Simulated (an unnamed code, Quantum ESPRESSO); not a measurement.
# Si: heat capacity C_V against temperature, fitted and tested on a withheld row

The database entry behind the starting cell differs from later determinations by our own check (about 0.1 % short), so it need not match the best structure at ambient conditions.

System: Si, 2 Si in the cell, space group Fd-3m. Cell as run: a = 3.814, b = 3.814, c = 3.814 Å, angles 60.0, 60.0, 60.0°, 2 atoms.

Method: DFT LDA, scalar-relativistic, plane waves, PseudoDojo norm-conserving pseudopotentials (Quantum ESPRESSO 7.5). Settings shared by all rows: cutoff 32 Ry, 12×12×12 k-mesh, fixed occupations, 4×4×4 q-mesh, acoustic sum rule “simple”, DOS mesh 14×14×14. QE PseudoDojo and the unnamed code, PAW differ by 1.7 cm⁻¹ in the root mean square and by 2.6 cm⁻¹ at most, 0.5 % of the highest mode compared (acoustic modes at Γ left out; ph.x's values are those before the sum rule). These are harmonic frequencies at zero temperature: anharmonic shifts and linewidths and thermal expansion are left out. The cutoff lies under the value recommended for these files.

Harmonic thermodynamic functions per atom, summed over the density of states scaled to three modes an atom; melting is ignored.

Results; the value marked ? is withheld:

| temperature (K) | heat capacity C_V (J/mol-atom/K) |
| --- | --- |
| 0 | 0.00 |
| 50 | 2.54 |
| 100 | 7.66 |
| 200 | 15.77 |
| 300 | 19.88 |
| 400 | 21.84 |
| 500 | 22.87 |
| 600 | 23.47 |
| 700 | ? |
| 800 | 24.10 |
| 900 | 24.27 |
| 1000 | 24.40 |

**Question.** What heat capacity C_V should the row at temperature = 700 K hold? Fit a suitable law to the other rows.

**Law.** At high temperature the harmonic heat capacity approaches 3R as C_V = 3R (1 − Θ²/20T² + b/T⁴), a parabola in 1/T², with Θ the second-moment Debye temperature. Only rows above 0.85 × 3R are used. In symbols, C_V = c0 + c1 w + c2 w², w = 10⁴/T², with heat capacity C_V in J/mol-atom/K.

**Fit.** Least squares on 6 rows gives c0 = 24.9482, c1 = -55.9518 and c2 = 99.5448.

| temperature (K) | w | computed | fit | computed − fit |
| --- | --- | --- | --- | --- |
| 400 | 0.0625 | 21.84 | 21.840 | 0.000 |
| 500 | 0.04 | 22.87 | 22.869 | 0.001 |
| 600 | 0.027778 | 23.47 | 23.471 | -0.001 |
| 800 | 0.015625 | 24.10 | 24.098 | 0.002 |
| 900 | 0.012346 | 24.27 | 24.273 | -0.003 |
| 1000 | 0.01 | 24.40 | 24.399 | 0.001 |

The intercept, 24.95, stands against 3R = 24.94 J/(mol K). From the linear term, Θ = √(−20 × 10⁴ c1 / c0) = 670 K.

**Prediction.** At temperature = 700 K, w = 0.020408, so the law predicts 23.848 J/mol-atom/K. The computed value is 23.85 J/mol-atom/K, within one unit of its last digit of the prediction. The row lies between fitted rows, so this is an interpolation. The miss is of the size of the rounding of the printed values.

Wall times in the study that this comes from, which may hold more runs than are used here (LDA, Si, 2 atoms, k-mesh 12×12×12, cutoff 32 Ry), on shared hosts:

| program | run | q-mesh | hardware | wall time |
| --- | --- | --- | --- | --- |
| Quantum ESPRESSO's pw.x | SCF | – | 4 MPI ranks of Arm Neoverse V1 | 2.3 s |
| Quantum ESPRESSO's ph.x | phonons by linear response | 4×4×4 | 4 MPI ranks of Arm Neoverse V1 | 13 min |
| Quantum ESPRESSO's matdyn.x | phonon density of states | 4×4×4 | 1 thread of Arm Neoverse V1 | 3.8 s |

Each time is that of one step. Some steps read the files of earlier runs, which need not all be listed here.

[Hosts, paths, dates, database ids (printed as entryN), source tags and the programs' standing remarks are cut or masked in the printed files.]
